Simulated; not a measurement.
# Monolayer H-MoTe2, strain +2 %: surface electronic structure, part 2 of 2

Wanted: the bands by layer, the work function or ionisation potential, and valence spectra of monolayer H-MoTe2, strain +2 %. Spin–orbit coupling is left out of the bands unless a step names it.

DFT, PBEsol, plane-wave PAW, scalar-relativistic; PAW set soft_1.

So far, gap on the k-mesh (eV): step 2 (the crystal that the slab is cut from) 0.737.

**4. Bands by layer (continued)**

The DOS has structure finer than the step of the table below, so its rows give means over 0.5 eV, whole bins alone (the curve runs from -14.2 to 5.76 eV). Peaks (eV: height): total -3.24: 5.39, -1.34: 6.09, 1.66: 5.12, 2.26: 5.38; Te 5p -4.24: 2.76, -3.24: 3.27, -1.34: 3.43, 3.56: 2.41; Mo 4d -1.34: 2.37, -0.44: 2.42, 1.46: 3.48, 2.26: 2.60; Te 5s -10.64: 2.78, -3.34: 0.370; Mo 5s -11.84: 0.220, -3.34: 0.251, 4.36: 0.395, 4.96: 0.451.

* holds the states left over by the projection beside any projected weight of its own. DOS against E, zero at the valence-band maximum; means over each step; values in states/eV/cell:

| E (eV) | total | Te 5p | Mo 4d | Te 5s | Mo 5s | Mo 5p* | Te 4d |
| --- | --- | --- | --- | --- | --- | --- | --- |
| -13.5 | 0 | 0 | 0 | 0 | 0 | 0 | 0 |
| -13.0 | 1.5e-4 | 0 | 0 | 9.3e-5 | 5.8e-5 | 0 | 0 |
| -12.5 | 0.276 | 0.00537 | 0.00103 | 0.171 | 0.0982 | 3.0e-4 | 5.4e-6 |
| -12.0 | 0.637 | 0.0254 | 0.00637 | 0.417 | 0.186 | 0.00238 | 2.9e-5 |
| -11.5 | 1.06 | 0.0485 | 0.0233 | 0.835 | 0.144 | 0.00829 | 9.2e-5 |
| -11.0 | 2.14 | 0.104 | 0.116 | 1.79 | 0.114 | 0.0182 | 2.4e-4 |
| -10.5 | 3.02 | 0.0869 | 0.306 | 2.57 | 0.0417 | 0.0194 | 3.2e-4 |
| -10.0 | 0.864 | 0.00658 | 0.128 | 0.728 | 7.2e-5 | 0.00137 | 5.1e-5 |
| -9.5 | 9.5e-5 | 0 | 1.5e-5 | 8.1e-5 | 0 | 0 | 0 |
| -9.0 | 0 | 0 | 0 | 0 | 0 | 0 | 0 |
| -8.5 | 0 | 0 | 0 | 0 | 0 | 0 | 0 |
| -8.0 | 0 | 0 | 0 | 0 | 0 | 0 | 0 |
| -7.5 | 0 | 0 | 0 | 0 | 0 | 0 | 0 |
| -7.0 | 0 | 0 | 0 | 0 | 0 | 0 | 0 |
| -6.5 | 0 | 0 | 0 | 0 | 0 | 0 | 0 |
| -6.0 | 0 | 0 | 0 | 0 | 0 | 0 | 0 |
| -5.5 | 0.0781 | 0.0561 | 0.00999 | 0.00152 | 0.00942 | 0.00106 | 2.1e-5 |
| -5.0 | 1.03 | 0.712 | 0.170 | 0.0288 | 0.108 | 0.0149 | 4.2e-4 |
| -4.5 | 2.80 | 1.84 | 0.698 | 0.0715 | 0.151 | 0.0403 | 0.00148 |
| -4.0 | 2.05 | 1.37 | 0.581 | 0.0391 | 0.0225 | 0.0298 | 9.0e-4 |
| -3.5 | 2.49 | 1.57 | 0.589 | 0.174 | 0.114 | 0.0442 | 0.00111 |
| -3.0 | 2.74 | 1.71 | 0.747 | 0.150 | 0.0839 | 0.0473 | 0.00134 |
| -2.5 | 3.05 | 1.68 | 1.27 | 0.0383 | 0.0164 | 0.0409 | 0.00190 |
| -2.0 | 2.38 | 1.21 | 1.08 | 0.0235 | 0.0191 | 0.0433 | 0.00170 |
| -1.5 | 3.66 | 1.95 | 1.56 | 0.0863 | 0.0113 | 0.0557 | 0.00159 |
| -1.0 | 3.01 | 1.84 | 1.03 | 0.0580 | 0.0186 | 0.0664 | 0.00119 |
| -0.5 | 3.91 | 1.60 | 2.15 | 0.0424 | 0.0231 | 0.0858 | 0.00165 |
| 0.0 | 0.808 | 0.190 | 0.590 | 0.00374 | 0.00840 | 0.0152 | 2.8e-4 |
| 0.5 | 0.00129 | 1.4e-4 | 0.00107 | 0 | 6.7e-5 | 1.5e-5 | 2.5e-7 |
| 1.0 | 0.469 | 0.0601 | 0.380 | 3.3e-4 | 0.0226 | 0.00560 | 8.0e-5 |
| 1.5 | 4.22 | 1.09 | 2.91 | 0.0309 | 0.0847 | 0.106 | 0.00125 |
| 2.0 | 3.47 | 1.31 | 1.89 | 0.0971 | 0.0339 | 0.141 | 0.00166 |
| 2.5 | 2.40 | 1.10 | 1.08 | 0.0806 | 0.00586 | 0.131 | 0.00137 |
| 3.0 | 1.44 | 0.822 | 0.496 | 0.0419 | 0.00292 | 0.0783 | 5.6e-4 |
| 3.5 | 3.12 | 1.69 | 1.18 | 0.0913 | 1.9e-4 | 0.151 | 0.00116 |
| 4.0 | 1.08 | 0.438 | 0.379 | 0.0513 | 0.101 | 0.113 | 3.7e-4 |
| 4.5 | 0.840 | 0.0723 | 0.0212 | 0.0144 | 0.258 | 0.474 | 3.9e-4 |
| 5.0 | 1.93 | 0.119 | 0.0428 | 0.0187 | 0.312 | 1.44 | 4.3e-4 |
| 5.5 | 1.72 | 0.0621 | 0.0258 | 0.0214 | 0.159 | 1.45 | 1.8e-4 |

This run's widths, added to any smearing of the DOS itself: Gaussian 0.1 eV, Lorentzian 0.2 eV. Table of intensity by binding energy, zero at the valence-band maximum; values in % of the maximum within 13 eV:

| binding energy (eV) | 21.2 eV | 60 eV | 1486.7 eV | 5414.7 eV | 8047.8 eV |
| --- | --- | --- | --- | --- | --- |
| -1 | 1.93 | 2.01 | 1.79 | 1.00 | 0.768 |
| 0 | 26.5 | 29.0 | 21.8 | 9.17 | 6.54 |
| 1 | 64.1 | 62.5 | 65.1 | 42.3 | 33.0 |
| 2 | 59.7 | 60.6 | 56.9 | 33.3 | 25.6 |
| 3 | 49.3 | 48.3 | 55.2 | 40.2 | 32.6 |
| 4 | 40.8 | 38.3 | 44.5 | 31.8 | 25.2 |
| 5 | 18.4 | 16.7 | 22.6 | 18.2 | 14.8 |
| 6 | 1.42 | 1.42 | 1.73 | 1.35 | 1.13 |
| 7 | 0.648 | 0.747 | 0.919 | 0.794 | 0.699 |
| 8 | 0.433 | 0.654 | 0.874 | 0.887 | 0.831 |
| 9 | 0.441 | 1.06 | 1.57 | 1.84 | 1.81 |
| 10 | 4.71 | 16.3 | 24.6 | 30.5 | 30.4 |
| 11 | 5.99 | 32.9 | 56.5 | 74.0 | 74.0 |
| 12 | - | 8.26 | 15.1 | 20.2 | 20.2 |
| 13 | - | 0.784 | 1.32 | 1.69 | 1.68 |
| 14 | - | 0.314 | 0.490 | 0.593 | 0.583 |

Maxima picked by a test of local sharpness, so broad peaks and shoulders can be missing; peaks within 0.45 eV of a curve's cut are left out. Valence peaks, by row:

| photon energy (eV) | binding energy (eV) | height (% of the maximum within 13 eV) | main shell | its share (%) |
| --- | --- | --- | --- | --- |
| 21.2 | 10.37 | 12.22 | Mo 4d | 88.05 |
| 21.2 | 4.267 | 63.7 | Mo 4d | 51.31 |
| 21.2 | 3.267 | 68.8 | Mo 4d | 51.73 |
| 21.2 | 2.467 | 70.48 | Mo 4d | 66.64 |
| 21.2 | 1.317 | 100 | Mo 4d | 62.97 |
| 21.2 | 0.5167 | 95.04 | Mo 4d | 75.76 |
| 60 | 10.57 | 47.71 | Te 5s | 74.85 |
| 60 | 4.267 | 59.82 | Mo 4d | 63.79 |
| 60 | 3.267 | 67.69 | Mo 4d | 61.37 |
| 60 | 2.417 | 71.54 | Mo 4d | 78.25 |
| 60 | 1.317 | 99.31 | Mo 4d | 74.02 |
| 60 | 0.5167 | 100 | Mo 4d | 84.05 |
| 1487 | 10.62 | 77.83 | Te 5s | 88.83 |
| 1487 | 4.267 | 69.9 | Te 5p | 63.22 |
| 1487 | 3.267 | 80.73 | Te 5p | 58.47 |
| 1487 | 2.567 | 68.64 | Te 5p | 53.98 |
| 1487 | 1.317 | 100 | Te 5p | 52.74 |
| 1487 | 0.5667 | 85.03 | Mo 4d | 56.29 |
| 5415 | 10.62 | 100 | Te 5s | 96.13 |
| 5415 | 4.267 | 50.27 | Te 5p | 83.21 |
| 5415 | 3.267 | 61.48 | Te 5p | 72.68 |
| 5415 | 2.667 | 44.38 | Te 5p | 82.22 |
| 5415 | 1.317 | 63.34 | Te 5p | 78.82 |
| 5415 | 0.6167 | 45.85 | Te 5p | 75.64 |
| 8048 | 10.62 | 100 | Te 5s | 97.13 |
| 8048 | 4.267 | 40.02 | Te 5p | 84.62 |
| 8048 | 3.267 | 50.52 | Te 5p | 71.59 |
| 8048 | 2.667 | 34.91 | Te 5p | 84.61 |
| 8048 | 1.317 | 49.47 | Te 5p | 81.69 |
| 8048 | 0.6167 | 34.7 | Te 5p | 80.91 |

From the valence-band maximum. The planar mean, electrostatic potential by z:

z (Å), planar mean, electrostatic potential (eV) and a bar from the least value:
```
      0.0        5.1 ##############################
      0.5        5.1 ##############################
      1.0        5.1 ##############################
      1.5        5.1 ##############################
      2.0        5.1 ##############################
      2.5        5.1 ##############################
      3.0        5.1 ##############################
      3.5        5.1 ##############################
      4.0        5.1 ##############################
      4.5        5.0 ##############################
      5.0        5.0 ##############################
      5.5        4.9 ##############################
      6.0        4.2 ############################
      6.5        1.5 ########################
      7.0       -5.8 ###########
      7.5       -5.8 ###########
      8.0       -7.1 #########
      8.5       -5.1 ############
      9.0      -11.1 ##
      9.5      -12.2 
     10.0       -5.9 ###########
     10.5       -6.8 #########
     11.0       -5.9 ###########
     11.5       -6.2 ##########
     12.0        0.1 #####################
     12.5        3.9 ############################
     13.0        4.8 #############################
     13.5        5.0 ##############################
     14.0        5.0 ##############################
     14.5        5.1 ##############################
     15.0        5.1 ##############################
     15.5        5.1 ##############################
     16.0        5.1 ##############################
     16.5        5.1 ##############################
     17.0        5.1 ##############################
     17.5        5.1 ##############################
     18.0        5.1 ##############################
```

Shapes are the site's partial DOS without matrix elements, which overweights lines from ligand s bands. Table of intensity, Mo L-beta2 by emission energy less the core level's binding energy, zero at the valence-band maximum; read off at these points:

emission energy less the core level's binding energy (eV), intensity, Mo L-beta2 (% of the unpolarised maximum) and a bar:
```
   -14.00        1.8 
   -13.50        2.2 
   -13.00        2.8 
   -12.50        3.6 #
   -12.00        5.0 #
   -11.50        7.3 ##
   -11.00       10.1 ###
   -10.50       11.7 ###
   -10.00       10.6 ###
    -9.50        8.1 ##
    -9.00        6.6 #
    -8.50        6.1 #
    -8.00        6.3 #
    -7.50        7.2 ##
    -7.00        8.6 ##
    -6.50       11.1 ###
    -6.00       15.2 ####
    -5.50       22.1 ######
    -5.00       32.8 #########
    -4.50       45.0 #############
    -4.00       54.8 ################
    -3.50       64.1 ###################
    -3.00       75.2 ######################
    -2.50       86.1 ##########################
    -2.00       94.4 ############################
    -1.50       99.3 ##############################
    -1.24      100.0 ##############################
    -1.00       99.0 ##############################
    -0.50       89.7 ###########################
     0.00       67.9 ####################
     0.50       43.6 #############
     1.00       27.5 ########
```

Window up to 5.8 eV. Shell moments, by row:

| element | shell | occupied states an atom | centre of occupied part (eV) | rms width of occupied part (eV) | centre up to the window's top (eV) | rms width up to the window's top (eV) |
| --- | --- | --- | --- | --- | --- | --- |
| Te | 5s | 1.806 | -10.06 | 2.489 | -9.29 | 3.933 |
| Te | 5p | 4.001 | -2.715 | 1.777 | -1.092 | 2.948 |
| Mo | 5s | 0.585 | -7.643 | 4.125 | -2.145 | 6.748 |
| Mo | 5p* | 0.2675 | -2.998 | 2.884 | 3.922 | 2.809 |
| Mo | 4d | 5.526 | -2.4 | 2.329 | -0.3917 | 2.951 |

Table of broadened DOS, unweighted empty DOS by E, zero at the valence-band maximum; read off at these points:

E (eV), broadened DOS, unweighted empty DOS (states/eV/cell) and a bar:
```
    -0.94       0.00 
    -0.64       0.00 
    -0.34       0.00 
    -0.04       0.00 
     0.26       0.00 
     0.56       0.02 
     0.76       0.14 #
     1.06       0.96 #######
     1.36       3.02 ######################
     1.66       4.10 ##############################
     1.96       3.53 ##########################
     2.26       3.31 ########################
     2.56       2.19 ################
     2.86       1.55 ###########
     3.16       1.78 #############
     3.46       2.78 ####################
     3.56       2.94 ######################
     3.66       2.84 #####################
     3.96       1.49 ###########
     4.26       0.85 ######
     4.56       0.97 #######
     4.86       1.54 ###########
     5.16       1.82 #############
```

Recipe: projected DOS times atomic cross section and asymmetry factor (unpolarised light, 90° from the beam), occupied states only, Fermi edge at 77 K, a Lorentzian width of 0.2 eV growing by 0 eV per eV of binding energy, and a resolution of 0.1 eV. Each atom is damped by exp[−depth/(λ cos θ)], θ = 60° from the normal, λ from the universal curve. Curves are cut 10 eV under the photon energy, above any shell that the free atom's threshold puts out of reach, or at the lower edge of the window: 11.2 eV at 21.2 eV, 14.3 eV at 60 eV, 14.3 eV at 1486.7 eV, 14.3 eV at 5414.7 eV and 14.3 eV at 8047.8 eV. A star in tables and legends marks shells that hold the states left over by the projection (1.1 % of the filled ones), a stand-in for orbitals that the files don't project on. Matrix elements of the solid and inelastic losses aren't modelled, nor non-dipole terms, which matter above 3 keV.

Share of each shell in the spectrum's area (%), by photon energy:

| shell | 21.2 eV | 60 eV | 1486.7 eV | 5414.7 eV | 8047.8 eV |
| --- | --- | --- | --- | --- | --- |
| Te 5s | 0.2 | 14.9 | 25.4 | 43.5 | 50.3 |
| Te 5p | 36.4 | 19.8 | 39.9 | 46.5 | 43.1 |
| Mo 5s | 0.0 | 0.7 | 1.0 | 1.7 | 1.9 |
| Mo 4d | 63.2 | 63.7 | 33.3 | 8.0 | 4.5 |

Cross sections used, in Mb an electron:

| shell | 21.2 eV | 60 eV | 1486.7 eV | 5414.7 eV | 8047.8 eV |
| --- | --- | --- | --- | --- | --- |
| Te 5s | 0.034 | 0.061 | 8.4e-4 | 7.4e-5 | 3.3e-5 |
| Te 5p | 1.4 | 0.050 | 6.2e-4 | 3.9e-5 | 1.4e-5 |
| Mo 5s | 0.022 | 0.023 | 2.2e-4 | 1.8e-5 | 7.6e-6 |
| Mo 4d | 5.0 | 0.24 | 8.4e-4 | 1.1e-5 | 2.5e-6 |

Regions along c: top from 10.6 to 15.1 Å, middle from 8.7 to 9.9 Å.

States with weight above 0.08 nearest the zero at K of the zone, within the window kept, -5.3 to 4.2 eV (levels that the program groups as degenerate share a row):

| E (eV) | weight, total | weight, top | weight, middle |
| --- | --- | --- | --- |
| -4.24 | 1.00 | 0.31 | 0.07 |
| -3.71 | 1.00 | 0.28 | 0.17 |
| -2.91 | 1.00 | 0.24 | 0.37 |
| -2.77 | 1.00 | 0.39 | 0.03 |
| -1.55 | 1.00 | 0.24 | 0.24 |
| 0.00 | 1.00 | 0.08 | 0.72 |
| 0.97 | 1.00 | 0.03 | 0.64 |
| 2.08 | 1.00 | 0.23 | 0.37 |
| 2.52 | 1.00 | 0.09 | 0.68 |
| 4.07 | 1.00 | 0.14 | 0.39 |

States with weight above 0.08 nearest the zero at Γ of the zone, within the window kept, -5.3 to 4.2 eV (levels that the program groups as degenerate share a row):

| E (eV) | weight, total | weight, top | weight, middle |
| --- | --- | --- | --- |
| -4.86 | 1.00 | 0.22 | 0.38 |
| -1.78 | 2.00 | 0.15 | 1.26 |
| -1.44 | 1.00 | 0.32 | 0.07 |
| -0.95 | 2.00 | 0.21 | 0.80 |
| -0.24 | 1.00 | 0.16 | 0.33 |
| 3.03 | 2.00 | 0.61 | 0.32 |
| 3.35 | 2.00 | 0.63 | 0.49 |

States with weight above 0.08 nearest the zero at M of the zone, within the window kept, -5.3 to 4.2 eV (levels that the program groups as degenerate share a row):

| E (eV) | weight, total | weight, top | weight, middle |
| --- | --- | --- | --- |
| -3.29 | 1.00 | 0.21 | 0.40 |
| -2.33 | 1.00 | 0.17 | 0.29 |
| -1.42 | 1.00 | 0.28 | 0.20 |
| -0.67 | 1.00 | 0.14 | 0.44 |
| -0.42 | 1.00 | 0.28 | 0.18 |
| 1.34 | 1.00 | 0.06 | 0.77 |
| 1.71 | 1.00 | 0.05 | 0.67 |
| 3.38 | 1.00 | 0.20 | 0.30 |
| 3.78 | 1.00 | 0.27 | 0.31 |
| 4.01 | 1.00 | 0.27 | 0.27 |

The largest force component on a free atom is 0.076 eV/Å. The relaxation held a dispersion term that this run leaves out, so the two needn't agree; the term doesn't enter the levels.

**5. Results**

| Quantity | Value |
| --- | --- |
| ionisation potential | 5.06 eV |
| electron affinity (Kohn–Sham) | 4.10 eV |

In words: The valence top of monolayer H-MoTe2, strain +2 % lies 5.06 eV below the vacuum and the lowest empty level 4.10 eV. The gap on the path is direct at K. The scalar-relativistic gap is 0.23 eV wider than in the crystal as given, the usual direction, since the bands that disperse along the stacking narrow in few sheets; relaxation of the sheet may add to it. At 21.2 eV the valence spectrum has its highest listed peaks within 10.8 eV at 0.5 eV (Mo 4d), 1.3 eV (Mo 4d), 2.5 eV (Mo 4d), 3.3 eV (Mo 4d) and 4.3 eV (Mo 4d). At 1486.7 eV the valence spectrum has its highest listed peaks within 13 eV at 0.6 eV (Mo 4d), 1.3 eV (Te 5p), 3.3 eV (Te 5p), 4.3 eV (Te 5p) and 10.6 eV (Te 5s). The shell named is the one with most of the intensity, cross sections included, not always the one with most states there. In the main run, from 1486.7 eV towards hard X-rays the Te 5s share grows by 25 points, as its cross section falls more slowly with photon energy than those of the shells it gains on. The strain counts from the parent's lattice, not from this functional's own. Spin–orbit coupling is left out, which matters for the heavy atoms here. The affinity uses the Kohn–Sham gap, which is too small, so the true affinity is lower and the true ionisation potential usually higher.

Run times and hardware (Te2Mo, cutoff 420 eV), all on 4 threads of Intel Xeon at 2.70GHz, shared host:

| run | level | atoms | k-mesh | dense mesh | wall time |
| --- | --- | --- | --- | --- | --- |
| SCF and DOS | PBEsol | 6 | 12×12×2 | 12×12×4 | 17 s |
| relaxation of atoms | PBEsol+D3(BJ) | 3 | 6×6×1 | – | 7.7 s |
| SCF, states at listed k-points and DOS | PBEsol | 3 | 12×12×1 | – | 14 s |

[Logs are printed without paths, hosts, clocks, repeated set-up lines and the standing remarks that a program may print on its own settings, such as how far it seeks lower states.]

[Hosts, paths, dates, database ids (printed as entryN), source tags and the programs' standing remarks are cut or masked in the printed files.]

[Maps of the electrostatic potential energy from the program leave out the sawtooth potential of an applied field or a dipole correction, so their vacuum need not be flat; work functions include it.]
